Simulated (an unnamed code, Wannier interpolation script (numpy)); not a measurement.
# Strain and the Hall conductivities of FeNi

Aim: follow the Hall conductivities of FeNi as the cell is strained.

Calculated with the unnamed code; PBE, plane waves, spinors with spin–orbit coupling; Wannier interpolation.

## 1. Set-up

It takes space group P4/mmm (No. 123, tetragonal). The conventional cell has a = 2.533 Å, b = 2.533 Å, c = 3.582 Å, α = 90.00°, β = 90.00°, γ = 90.00°. Nearest to Fe lie 8 Ni at 2.53 Å and 4 Fe at 2.53 Å. Nearest to Ni lie 8 Fe at 2.53 Å and 4 Ni at 2.53 Å. Farther neighbours are not listed.

The cell is taken from the Crystallography Open Database. 

## 2. SCF on spinors, the unnamed code

Anomalous and spin Hall currents need spin–orbit coupling here, so the states are spinors from the start. The run fixes the density and the energy scale for the windows of the Wannier step. With the coupling on, the direction of the moments lowers the symmetry and decides which components may be finite. A path through the zone is solved too, as a test for the model.

Starting order: parallel moments, majority spin along (0.00, 0.00, 1.00).

input.yaml

```yaml
crystal:
  lattice:
    - [2.533, 0.0, 0.0]
    - [0.0, 2.533, 0.0]
    - [0.0, 0.0, 3.582]
  atoms:
    - { symbol: Fe, position: [0.0, 0.0, 0.0], spin: 2.8, spin_axis: [0.0, 0.0, 1.0] }
    - { symbol: Ni, position: [0.5, 0.5, 0.5], spin: 1.0, spin_axis: [0.0, 0.0, 1.0] }
kpoints:
  mp_grid: { grid: [8, 8, 6] }
  band_path:
    path:
      - [0.0, 0.0, 0.0]
      - [0.0, 0.5, 0.0]
      - [0.5, 0.5, 0.0]
      - [0.0, 0.0, 0.0]
      - [0.0, 0.0, 0.5]
      - [0.0, 0.5, 0.5]
    npoints: 15
scf:
  occupations: { method: fermi_dirac, width: 0.05 }
  n_extra_bands: 20
  max_iter: 120
hamiltonian:
  xc: pbe
  pseudopotentials: { kind: nc_fr }
magnetization:
  noncollinear: true
  spin_orbit: true
basis:
  ecutwfc: 1070.0
output:
  write_bands: true
  eigenvalues: true
checkpoint:
  write: ck
```

Started as:

```sh
dft run input.yaml --threads 2 --pin off --max-ram 5120MiB --backend cpu --events-out ev --progress --plain --runs-dir out
```

Numbers of over 12 decimals in the logs are rounded to 6 here.

Log:

```text
Warning: basis.ecutwfc = 1070 eV is below the records' recommended 1333.357926 eV, and the density's cutoff is lower with it unless basis.ecutrho_ratio is high enough to keep the records' density cutoff: compare with a run at a higher cutoff
scf.n_extra_bands = 20 over 34 filled bands (N_el = 34.0): the run solves 54 bands
Engine: dft, aarch64-unknown-linux-gnu
Pseudopotentials: kind: nc_fr
[...]
k-point 0: bands = [... 30 lower, 17.2703, 17.4056, 17.4850, 17.6672, 18.5150, 19.7913, 19.8681, 20.2617, ... 16 higher]
  k-point 1: bands = [... 30 lower, 17.2266, 17.2298, 17.3139, 17.6772, 18.1749, 18.8254, 19.4533, 19.6146, ... 16 higher]
  k-point 2: bands = [... 30 lower, 16.8660, 17.0107, 17.0436, 17.1582, 17.1654, 17.6991, 18.6746, 19.2287, ... 16 higher]
  k-point 59: bands = [... 30 lower, 17.2803, 17.3474, 17.6887, 18.4590, 19.3883, 20.5331, 25.4970, 25.5480, ... 16 higher]
[key lines of the parts left out:]
SCF converged after 16 iterations
Magnetization: |M| = 3.3966 μB,  M = (+0.0000, +0.0000, +3.3966) μB
Free energy (F): -7975.456747 eV
Fermi energy:    18.004455 eV
```

It took 83 s on 2 threads of Arm Neoverse V2, shared host; peak memory 0.62 GiB.

Numbers from this step:

```
Fermi energy  : 18.00 eV
magnetization : 3.397 μB
```

The run ends ferromagnetic, in the typed pattern.

The cutoff lies under the one recommended for these potentials, to save time; total energies need not be converged at it.

## 3. The Wannier set

The dense sums are done on a tight-binding model made from this coarse mesh. The frozen window covers the Fermi energy, where the model has to be best; the outer window reaches high to give the trial orbitals states to project on.

Trial orbitals: Fe 4s, Fe 4p, Fe 3d, Ni 4s, Ni 4p and Ni 3d (36 spinor functions). The windows are counted from the Fermi energy of the run before: outer to 48.0 eV above it, frozen to 3.0 eV.

input.yaml, the sections that differ from step 2:

```yaml
kpoints:
  mp_grid: { grid: [8, 8, 6] }
checkpoint:
  read: ck
  post_process_only: true
output:
  wannier:
    kmesh: [5, 5, 4]
    projections:
      - { species: Fe, l: s, shell: 4 }
      - { species: Fe, l: p, shell: 4 }
      - { species: Fe, l: d, shell: 3 }
      - { species: Ni, l: s, shell: 4 }
      - { species: Ni, l: p, shell: 4 }
      - { species: Ni, l: d, shell: 3 }
    seedname: w
    disentanglement: { window: [9.1, 66.0], frozen_window: [9.1, 21.0] }
# crystal, scf, hamiltonian, magnetization, basis: as in step 2
```

Log:

```text
[...]
Fe: the file doesn't list 4p, so it is added from the neutral free atom
Ni: the file doesn't list 4p, so it is added from the neutral free atom
[...]
Crystal: 2 atoms, lattice volume = 22.982 Å³
Basis set: ecut = 1070 eV, 1875 PW (Γ)
Bands: 54, of which v1, the nominal top of the filled ones, is band 34 counted from 1 (33 counted from 0)
Symmetry: 8 space group operations + 8 with time reversal
[...]
--- Band table (eV; the first three rows and the last of 60) ---
  k-point 0: bands = [... 30 lower, 17.2703, 17.4056, 17.4850, 17.6672, 18.5150, 19.7913, 19.8681, 20.2617, ... 16 higher]
  k-point 1: bands = [... 30 lower, 17.2266, 17.2298, 17.3139, 17.6772, 18.1749, 18.8254, 19.4533, 19.6146, ... 16 higher]
  k-point 2: bands = [... 30 lower, 16.8660, 17.0107, 17.0436, 17.1582, 17.1654, 17.6991, 18.6746, 19.2287, ... 16 higher]
  k-point 59: bands = [... 30 lower, 17.2803, 17.3474, 17.6887, 18.4590, 19.3883, 20.5331, 25.4970, 25.5480, ... 16 higher]
[key lines of the parts left out:]
Magnetization: |M| = 3.3966 μB,  M = (-0.0000, +0.0000, +3.3966) μB
Free energy (F): -7975.456747 eV
Fermi energy:    18.004455 eV
```

It took 2 min on 2 threads; peak memory 1.2 GiB; 3.9 min of CPU time.

The run warns that some states missed the solver's threshold; the test on the path below shows whether that reached the model.

The run wrote the overlaps, projections and energies for the next step.

## 4. Berry-phase sums

Now the model is summed over the zone. Several meshes show the convergence; the finer ones use the symmetry of the state to skip equivalent points.

A script picks the subspace from the projections, lowers the spread by a short descent, and takes spin and orbital operators from the orthonormalised projections. Pairs of states closer than 0.02 eV are damped in the spin and orbital sums (the key broadening serves the optics alone). Meshes are rounded to multiples of the Wannier mesh, and the results are averaged over the point group, which imposes its zeros and equalities. The tops of the windows are set anew from the energies on the Wannier mesh. Vectors are given as (σ_yz, σ_zx, σ_xy). The axis is that of the majority spin, which the programs print as a positive magnetization (up less down electrons); the magnetic moment of electrons points against their spin, so papers that count along it give the other sign.

berry.in

```
seed = w
model = projections
fermi_energy = 18.00445
temperature = 200
threads = 2
electrons = 18
moments = -0.000 -0.000 2.657  0.000 0.000 0.724
meshes = 15 15 12  30 30 24  50 50 40
reduce_mesh = true
outer_window = 9.1 64.36
frozen_window = 9.1 21.00
subspace_iterations = 15
spread_steps = 150
start = atomic
broadening = 0.1
plane = -0.5 -0.5 -0.0  1 0 0  0 1 0
plane_points = 61
node_window = 0.2
node_mesh = 14
tight_binding_limit = true
bands_file = bands.tsv
path = 0 0 0  0 0.5 0  0.5 0.5 0  0 0 0  0 0 0.5  0 0.5 0.5
check_window = 1.5
```

Started as:

```sh
python berry.py berry.in
```

Log:

```text
Wannier interpolation of Berry-phase quantities

 bands 88, functions 36, k-points 100 (5 5 4), neighbours 6
 states in the outer window: 58 to 71; frozen: 20 to 24
 subspace: Omega_I = 20.0271 A^2 after 15 iterations; least singular value of the projections 7.46e-02; spread descent 30 steps; share on the trial orbitals 0.9902
 total spread 32.5940 A^2
   n      centre (A)                     spread (A^2)
   1    0.0000    0.0000    0.0000     1.3694
   2    0.0000    0.0000    0.0000     1.3966
   3    0.0000    0.0000    0.0000     1.5560
   4    0.0000    0.0000    0.0000     1.5925
   5    0.0000    0.0000    0.0000     1.5449
   6    0.0000    0.0000    0.0000     1.5904
[...]
sums are averaged over 16 operations of the point group (8 with time reversal)
 Fermi level of the model for 18 electrons at 200 K: 18.0718 eV (+67 meV from the typed one)

 bands on the path within 1.5 eV of the Fermi level: miss against the run's own, r.m.s. 14.3 meV, largest 107 meV (1459 levels)
 model ready after 11 s

 anomalous Hall conductivity at the Fermi level (S/cm)
   mesh            T = 0: yz          zx          xy    |  T: yz          zx          xy       seconds   points summed
   15   15   12          0.0         0.0      -155.3  |         0.0         0.0      -168.7       4.1      2700
   30   30   24          0.0         0.0      -123.5  |         0.0         0.0      -217.1       5.7      4000
   50   50   40          0.0         0.0      -294.0  |         0.0         0.0      -159.8      17.7     12600
 mesh 15 15 12: spin Hall z:xy x:yz y:zx      95.7     631.0      95.7; orbital    1594.7    2302.0    1817.1; Nernst   0.000   0.000  -0.801
 mesh 30 30 24: spin Hall z:xy x:yz y:zx      94.2     314.6     252.6; orbital    1486.0    2182.5    1782.4; Nernst   0.000   0.000  -1.912
 mesh 50 50 40: spin Hall z:xy x:yz y:zx     114.1     215.4     177.4; orbital    1475.3    2228.6    1805.4; Nernst   0.000   0.000  -0.184
 without the off-diagonal position elements, mesh 30 30 24, at T:         0.0         0.0      -211.5
 largest part removed by the averaging on the shifted mesh 15 15 12 (noise of model and mesh): ahc 14, shc 398, ohc 149

 at the Fermi level, T = 200 K: states below 18.007, density of states 1.348 /eV a cell
 anomalous Nernst conductivity yz zx xy (A/(m K)):     0.000     0.000    -0.184
 plasma energies xx yy zz (eV):    6.561    6.561    6.162
 spin moment of the model (muB):    0.000    0.000    3.373
 orbital moment about the atoms (muB):   0.0000   0.0000   0.1038
 spin Hall conductivity ((hbar/e) S/cm); rows current, columns field
   x         0.0        0.0        0.0
             0.0        0.0      215.4
             0.0     -177.4        0.0
   y         0.0        0.0     -215.4
             0.0        0.0        0.0
           177.4        0.0        0.0
   z         0.0      114.1        0.0
          -114.1        0.0        0.0
             0.0        0.0        0.0
 orbital (atom-centred) Hall conductivity ((hbar/e) S/cm); rows current, columns field
   x         0.0        0.0        0.0
             0.0        0.0     2228.6
             0.0    -1805.4        0.0
   y         0.0        0.0    -2228.6
             0.0        0.0        0.0
          1805.4        0.0        0.0
   z         0.0     1475.3        0.0
         -1475.3        0.0        0.0
             0.0        0.0        0.0
[...]
curvature map on 61 x 61 points: largest |Omega| x y z (A^2)        0.0        0.0        4.8

 touching points of neighbouring bands within 0.2 eV: 6 found (7 s; the search isn't exhaustive)
    k (fractional)              lower band  E-EF (eV)  Chern number
   0.1501  -0.4961   0.0000       17       0.066 line or unresolved
  -0.4961   0.1501   0.0000       17       0.066 line or unresolved
  -0.1500  -0.4977   0.0000       17       0.066 line or unresolved
  -0.4977  -0.1500   0.0000       17       0.066 line or unresolved
   0.1654  -0.4516   0.0000       17       0.141 line or unresolved
  -0.4516   0.1654   0.0000       17       0.141 line or unresolved

 done after 56 s
```

Elapsed: 56 s, on 2 threads; peak memory 0.43 GiB.

Counting electrons on the dense mesh moves the Fermi energy by +67 meV from the typed one; the mesh and smearing of the self-consistent run and the miss of the model all enter. All sums of the script use the moved value.

The model follows the run's bands within 1.5 eV of the Fermi energy to 14 meV r.m.s. and 107 meV at worst, inside the 50 and 400 meV that were set as limits.

On the meshes from coarse to fine the Hall conductivity along the spin axis at 200 K reads -169, -217 and -160 S/cm. The last step changes it by about 36 %, so the sum is not converged.

On the meshes from coarse to fine the spin Hall component z:xy at 200 K reads 96, 94 and 114 (hbar/e) S/cm. The last step changes it by about 17 %, so the sum is not converged.

T = 200 K, mesh [50, 50, 40]. The anomalous Hall conductivity, xy by shift of the Fermi energy, zero at the neutral filling:

shift of the Fermi energy (eV), anomalous Hall conductivity, xy (S/cm) and a bar from the least value:
```
    -1.50         -6 #########################
    -1.40        745 ##############################
    -1.35        765 ##############################
    -1.25        -10 ########################
    -1.20       -449 #####################
    -1.10      -2838 ####
    -1.00      -3445 
    -0.95      -2894 ####
    -0.85      -2751 #####
    -0.75       -859 ##################
    -0.70       -824 ###################
    -0.60       -701 ####################
    -0.55       -735 ###################
    -0.45       -938 ##################
    -0.35       -451 #####################
    -0.30       -374 ######################
    -0.20       -251 #######################
    -0.10       -198 #######################
    -0.05       -176 #######################
     0.00       -160 #######################
     0.05       -130 ########################
     0.10        -68 ########################
     0.20        -78 ########################
     0.30       -165 #######################
     0.35        -30 ########################
     0.45         61 #########################
     0.55         59 #########################
     0.60        263 ##########################
     0.70        644 #############################
     0.75        570 #############################
     0.85        618 #############################
     0.95       -144 ########################
     1.00       -194 #######################
     1.10        214 ##########################
     1.20        543 ############################
     1.25        367 ###########################
     1.35       -178 #######################
     1.40       -406 ######################
     1.50        150 ##########################
```

T = 200 K, mesh [50, 50, 40]. The spin Hall conductivity, z:xy by shift of the Fermi energy, zero at the neutral filling:

| shift of the Fermi energy (eV) | spin Hall conductivity, z:xy ((hbar/e) S/cm) |
| --- | --- |
| -1.50 | -333 |
| -1.35 | 365 |
| -1.20 | 596 |
| -1.05 | 1042 |
| -0.95 | 500 |
| -0.80 | 636 |
| -0.65 | 368 |
| -0.50 | 195 |
| -0.35 | 171 |
| -0.20 | 145 |
| -0.05 | 109 |
| 0.00 | 114 |
| 0.05 | 102 |
| 0.20 | 88 |
| 0.35 | 76.9 |
| 0.50 | 152 |
| 0.65 | 327 |
| 0.80 | 391 |
| 0.95 | 23.3 |
| 1.05 | -24.3 |
| 1.20 | 288 |
| 1.35 | -54.3 |
| 1.50 | 23.8 |

## 5. Self-consistent run, the unnamed code

The cell is changed (volume strain +0.030, counted from the unstrained cell), and the chain is run anew.

Starting order: parallel moments, majority spin along (0.00, 0.00, 1.00).

The cell differs from the one that the last finished run ended in (a 2.533 → 2.558 Å, b 2.533 → 2.558 Å, c 3.582 → 3.617 Å).

input.yaml, the sections that differ from step 3:

```yaml
crystal:
  lattice:
    - [2.55808084, 0.0, 0.0]
    - [0.0, 2.55808084, 0.0]
    - [0.0, 0.0, 3.61746765]
  atoms:
    - { symbol: Fe, position: [0.0, 0.0, 0.0], spin: 2.8, spin_axis: [0.0, 0.0, 1.0] }
    - { symbol: Ni, position: [0.5, 0.5, 0.5], spin: 1.0, spin_axis: [0.0, 0.0, 1.0] }
kpoints:
  mp_grid: { grid: [8, 8, 6] }
  band_path:
    path:
      - [0.0, 0.0, 0.0]
      - [0.0, 0.5, 0.0]
      - [0.5, 0.5, 0.0]
      - [0.0, 0.0, 0.0]
      - [0.0, 0.0, 0.5]
      - [0.0, 0.5, 0.5]
    npoints: 15
output:
  write_bands: true
  eigenvalues: true
checkpoint:
  write: ck
# scf, hamiltonian, magnetization, basis: as in step 3
```

Started as:

```sh
dft run input.yaml --threads 2 --pin off --max-ram 5120MiB --backend cpu --events-out ev --progress --plain --runs-dir out
```

Log:

```text
[...]
Crystal: 2 atoms, lattice volume = 23.672 Å³
Basis set: ecut = 1070 eV, 1891 PW (Γ)
Bands: 54, of which v1, the nominal top of the filled ones, is band 34 counted from 1 (33 counted from 0)
Symmetry: 8 space group operations + 8 with time reversal
[...]
k-points: 60 of 384 (time reversal used)
[...]
k-point 0: bands = [... 30 lower, 16.6540, 16.7260, 16.8098, 17.0542, 17.8907, 19.1146, 19.1908, 19.5837, ... 16 higher]
  k-point 1: bands = [... 30 lower, 16.5516, 16.5840, 16.6409, 17.0615, 17.5512, 18.1558, 18.7887, 18.9422, ... 16 higher]
  k-point 2: bands = [... 30 lower, 16.2251, 16.4270, 16.4325, 16.5532, 16.5654, 17.0849, 18.0533, 18.5787, ... 16 higher]
  k-point 59: bands = [... 30 lower, 16.6473, 16.7554, 16.9528, 17.8214, 18.7457, 19.8271, 24.6858, 24.7133, ... 16 higher]
[key lines of the parts left out:]
SCF converged after 16 iterations
Magnetization: |M| = 3.4253 μB,  M = (+0.0000, +0.0000, +3.4253) μB
Free energy (F): -7975.439263 eV
Fermi energy:    17.384115 eV
```

Elapsed: 85 s, on 2 threads; peak memory 0.63 GiB.

This step gave:

```
Fermi energy  : 17.38 eV
magnetization : 3.425 μB
```

The run ends ferromagnetic, in the typed pattern.

## 6. The Wannier set

The Wannier step is made anew for this run.

Trial orbitals: Fe 4s, Fe 4p, Fe 3d, Ni 4s, Ni 4p and Ni 3d (36 spinor functions). The windows are counted from the Fermi energy of the run before: outer to 47.9 eV above it, frozen to 3.0 eV.

input.yaml, the sections that differ from step 5:

```yaml
kpoints:
  mp_grid: { grid: [8, 8, 6] }
checkpoint:
  read: ck
  post_process_only: true
output:
  wannier:
    kmesh: [5, 5, 4]
    projections:
      - { species: Fe, l: s, shell: 4 }
      - { species: Fe, l: p, shell: 4 }
      - { species: Fe, l: d, shell: 3 }
      - { species: Ni, l: s, shell: 4 }
      - { species: Ni, l: p, shell: 4 }
      - { species: Ni, l: d, shell: 3 }
    seedname: w
    disentanglement:
      window: [8.64, 65.29]
      frozen_window: [8.64, 20.38]
      conv_tol: 1.0e-07
      mix: 1.0
    minimise: true
    conv_tol: 1.0e-05
    max_iter: 1500
    write_tb: true
    ahc: { kmesh: [20, 20, 16], sigma_tolerance_s_per_cm: 50.0 }
# crystal, scf, hamiltonian, magnetization, basis: as in step 5
```

Log:

```text
[...]
Fe: the file doesn't list 4p, so it is added from the neutral free atom
Ni: the file doesn't list 4p, so it is added from the neutral free atom
[...]
Crystal: 2 atoms, lattice volume = 23.672 Å³
Basis set: ecut = 1070 eV, 1891 PW (Γ)
Bands: 54, of which v1, the nominal top of the filled ones, is band 34 counted from 1 (33 counted from 0)
Symmetry: 8 space group operations + 8 with time reversal
[...]
WARN: <dir> 4538 periodic images of 4430 elements of H(R) lie 4.88e-4 to 1.95e-3 Å beyond their element's nearest image, near the 9.77e-4 Å window within which an element is shared among its images; whether they share it moves the interpolated H(k) by 6.8e-2 eV (Frobenius norm, root mean square over the Brillouin zone); at the model's own mesh points H(k) does not change
[key lines of the parts left out:]
Magnetization: |M| = 3.4253 μB,  M = (-0.0000, +0.0000, +3.4253) μB
Free energy (F): -7975.439263 eV
Fermi energy:    17.384115 eV
```

It took 3.2 min on 2 threads; peak memory 1.2 GiB.

This step gave:

```yaml
gauge_invariant_spread: 19.73 Å²
total_spread: 25.18 Å²
line_searches_of_the_spread: 71
subspace_iterations: 53
mean_miss_of_frozen_states_between_mesh_points: 0.007258 eV
```

The run warns that some states missed the solver's threshold; the test on the path below shows whether that reached the model.

(Part 1 of 2 ends here.)

[Logs and program files are shortened in this print: banners, set-up blocks, solver, clock and traceback lines can be left out without a mark of their own.]

[Logs are printed without paths, hosts, clocks, repeated set-up lines and the standing remarks that a program may print on its own settings, such as how far it seeks lower states.]

[Hosts, paths, dates, database ids (printed as entryN), source tags and the programs' standing remarks are cut or masked in the printed files.]

[Where a cell is said to come from a database of computed structures, the database is the Materials Project.]

[Lattice constants of own cells that a recipe calls measured were typed without a cited source.]
